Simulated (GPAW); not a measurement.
# KCl (Sylvite): dielectric function, part 2 of 2

Aim: the dielectric function of KCl (Sylvite), with and without local fields.

GPAW 26.7.0; PBE and many-body steps on it, plane waves.

So far. Step 4 (ALDA response): The static value is 2.33. Step 5 (RPA response, local-field cutoff (8×8×8 mesh, 82 bands …): The static value is 2.17.

### 6. RPA response, fewer bands (8×8×8 mesh, 10 bands, screening to 50 eV, broadening 0.2 eV)

Level of this step: linear response, RPA, on PBE, plane waves, PAW (GPAW).

run.py

```python
import json
import numpy as np
from gpaw.mpi import world
from gpaw.response.df import DielectricFunction

df = DielectricFunction('full.gpw',
    ecut=50,
    nbands=10,
    eta=0.2,
    frequencies={'type': 'nonlinear', 'domega0': 0.05, 'omega2': 10.0},
    intraband=False,
    txt='df.txt')
res = {'optical': {}, 'eels': []}
for d in 'x':
    y0, y = df.get_dielectric_function(direction=d, xc='RPA', filename=None)
    res['optical'][d] = [y0.real, y0.imag, y.real, y.imag]
res['w'] = df.get_frequencies()
for q_c in []:
    res['eels'].append(df.get_eels_spectrum(q_c=q_c, xc='RPA', filename=None))

if world.rank == 0:
    with open('result.json', 'w') as f:
        json.dump(res, f, default=lambda x: x.tolist())
```

Started as:

```bash
$ mpirun -n 4 gpaw python run.py
```

Numbers of over 12 decimals in the logs are rounded to 6 here.

The log of the run:

```text
Using integrator: PointIntegrator
NonLinearFrequencyDescriptor(from 0.000 to 36.305 eV, 291 points)
Nonperiodic BCs:  [False False False]
Using integrator: PointIntegrator
NonLinearFrequencyDescriptor(from 0.000 to 36.305 eV, 291 points)
Nonperiodic BCs:  [False False False]

Calculating chi0 body with:
    Ground state adapter containing:
    Number of spins: 1
    Number of kpoints: 512
    Number of irreducible kpoints: 29
    Number of completely occupied states: 8
    Number of partially occupied states: 8
    Occupied states memory: 1.6875 M / cpu

[...]
Ground state adapter containing:
    Number of spins: 1
    Number of kpoints: 512
    Number of irreducible kpoints: 29
    Number of completely occupied states: 8
    Number of partially occupied states: 8
    Occupied states memory: 1.6875 M / cpu

    Linear response parametrization:
    Number of frequency points: 291
    Planewave cutoff: 50.0
    Number of bands: 10
    Number of planewaves: 59
    Broadening (eta): 0.2
Integrating chi0 head and wings.

Symmetries of q_c:
    Direct symmetries (Uq -> q): 48
    Indirect symmetries (TUq -> q): 0
In total 48 allowed symmetries.

  [... matrices ...]
29 groups of equivalent kpoints. 94.3359375% reduction.

Integral kind: spectral function wings
```

Run time: 7.3 s. Hardware: 4 MPI ranks of Intel Xeon Platinum 8259CL at 2.50GHz (Skylake/Cascade Lake), shared host; peak memory 1 GiB; 28 s of CPU time.

Numbers from this step:

| Property | Result |
| --- | --- |
| ε at zero frequency | 1.613 |
| the same without local fields | 1.650 |

### 7. RPA response, scissors (8×8×8 mesh, 82 bands, screening to 50 eV, broadening 0.2 eV)

run.py, as its differences from that of step 6:

```diff
@@ -7,3 +7,3 @@
     ecut=50,
-    nbands=10,
+    nbands=82,
     eta=0.2,
@@ -11,2 +11,3 @@
     intraband=False,
+    eshift=1.0,
     txt='df.txt')
```

Started as:

```bash
$ mpirun -n 4 gpaw python run.py
```

The log of the run:

```text
Using integrator: PointIntegrator
NonLinearFrequencyDescriptor(from 0.000 to 92.610 eV, 384 points)
Nonperiodic BCs:  [False False False]
Using integrator: PointIntegrator
NonLinearFrequencyDescriptor(from 0.000 to 92.610 eV, 384 points)
Nonperiodic BCs:  [False False False]

Calculating chi0 body with:
    Ground state adapter containing:
    Number of spins: 1
    Number of kpoints: 512
    Number of irreducible kpoints: 29
    Number of completely occupied states: 8
    Number of partially occupied states: 8
    Occupied states memory: 1.6875 M / cpu

[...]
Ground state adapter containing:
    Number of spins: 1
    Number of kpoints: 512
    Number of irreducible kpoints: 29
    Number of completely occupied states: 8
    Number of partially occupied states: 8
    Occupied states memory: 1.6875 M / cpu

    Linear response parametrization:
    Number of frequency points: 384
    Planewave cutoff: 50.0
    Number of bands: 82
    Number of planewaves: 59
    Broadening (eta): 0.2
Integrating chi0 head and wings.

Symmetries of q_c:
    Direct symmetries (Uq -> q): 48
    Indirect symmetries (TUq -> q): 0
In total 48 allowed symmetries.

  [... matrices ...]
29 groups of equivalent kpoints. 94.3359375% reduction.

Integral kind: spectral function wings
```

The job ended after 16 s (4 MPI ranks; peak memory 1.1 GiB; 64 s of CPU time).

This step gave:

```
ε at zero frequency           : 2.081
the same without local fields : 2.437
```

The static value is 2.08.

### 8. RPA response, q off the mesh (8×8×8 mesh, 82 bands, screening to 30 eV, broadening 0.2 eV)

run.py, as its differences from that of step 7:

```diff
@@ -6,3 +6,3 @@
 df = DielectricFunction('full.gpw',
-    ecut=50,
+    ecut=30,
     nbands=82,
@@ -11,3 +11,2 @@
     intraband=False,
-    eshift=1.0,
     txt='df.txt')
@@ -18,3 +17,3 @@
 res['w'] = df.get_frequencies()
-for q_c in []:
+for q_c in [[0.137, 0, 0]]:
     res['eels'].append(df.get_eels_spectrum(q_c=q_c, xc='RPA', filename=None))
```

Started as:

```bash
$ mpirun -n 4 gpaw python run.py
```

The log of the run:

```text
Using integrator: PointIntegrator
NonLinearFrequencyDescriptor(from 0.000 to 92.610 eV, 384 points)
Nonperiodic BCs:  [False False False]
Using integrator: PointIntegrator
NonLinearFrequencyDescriptor(from 0.000 to 92.610 eV, 384 points)
Nonperiodic BCs:  [False False False]

Calculating chi0 body with:
    Ground state adapter containing:
    Number of spins: 1
    Number of kpoints: 512
    Number of irreducible kpoints: 29
    Number of completely occupied states: 8
    Number of partially occupied states: 8
    Occupied states memory: 1.6875 M / cpu

[...]
Number of frequency points: 384
    Planewave cutoff: 30.0
    Number of bands: 82
    Number of planewaves: 18
    Broadening (eta): 0.2
    comm.size: 4
    kncomm.size: 4
    blockcomm.size: 1

    Memory estimate of potentially large arrays:
        chi0_wGG: 1.8984375 M / cpu
Integrating chi0 body.

Symmetries of q_c:
    Direct symmetries (Uq -> q): 6
    Indirect symmetries (TUq -> q): 0
In total 6 allowed symmetries.

  [... matrices ...]
120 groups of equivalent kpoints. 76.5625% reduction.

Integral kind: spectral function

--- the script ended with ---
ValueError: Requested k-point is not on the grid. Please check that your q-points of interest are commensurate with the k-point grid.
```

Elapsed: 25 s, on 4 MPI ranks; peak memory 0.99 GiB.

The run stopped with an error after 25 s.

The program's words: ValueError: Requested k-point is not on the grid. Please check that your q-points of interest are commensurate with the k-point grid.

The fault put into this input: q off the mesh.

### 9. The runs together

Times are wall times on 4 MPI ranks of Intel Xeon Platinum 8259CL at 2.50GHz (Skylake/Cascade Lake), shared host, good to a factor of about two.

```tsv
run	ε(0)	without local fields	time
RPA response	2.17	2.57	65 s
ALDA response	2.33	2.57	24 s
RPA response, local-field cutoff (8×8×8 mesh, 82 bands, screening to 100 eV, broadening 0.2 eV)	2.17	2.57	23 s
RPA response, fewer bands (8×8×8 mesh, 10 bands, screening to 50 eV, broadening 0.2 eV)	1.61	1.65	7.3 s
RPA response, scissors (8×8×8 mesh, 82 bands, screening to 50 eV, broadening 0.2 eV)	2.08	2.44	16 s
```

### 10. Summary of results

| Property | Result |
| --- | --- |
| RPA response | ε(0) 2.17 |
| ALDA response | ε(0) 2.33 |
| RPA response, local-field cutoff (8×8×8 mesh, 82 bands, screening to 100 eV, broadening 0.2 eV) | ε(0) 2.17 |
| RPA response, fewer bands (8×8×8 mesh, 10 bands, screening to 50 eV, broadening 0.2 eV) | ε(0) 1.61 |
| RPA response, scissors (8×8×8 mesh, 82 bands, screening to 50 eV, broadening 0.2 eV) | ε(0) 2.08 |

In the optical limit the electronic ε(0) is 2.17, against 2.57 without local fields. ALDA response: ε(0) = 2.33. RPA response, local-field cutoff (8×8×8 mesh, 82 bands, screening to 100 eV, broadening 0.2 eV): ε(0) = 2.17. RPA response, fewer bands (8×8×8 mesh, 10 bands, screening to 50 eV, broadening 0.2 eV): ε(0) = 1.61. RPA response, scissors (8×8×8 mesh, 82 bands, screening to 50 eV, broadening 0.2 eV): ε(0) = 2.08. ε(0) converges slowly with a Γ-centred mesh, and this one is not shown settled. Unless a shift is named, the levels are those of the density functional, and only a kernel with a long-range part can bind an exciton.

[Paths, hosts, dates, memory and timing lines, banners, echoed tables and standing remarks are left out of the program output.]

[Logs are printed without paths, hosts, clocks, repeated set-up lines and the standing remarks that a program may print on its own settings, such as how far it seeks lower states.]

[Runs of the session that timed out or met a known fault of the program may be left out.]

[Hosts, paths, dates, database ids (printed as entryN), source tags and the programs' standing remarks are cut or masked in the printed files.]
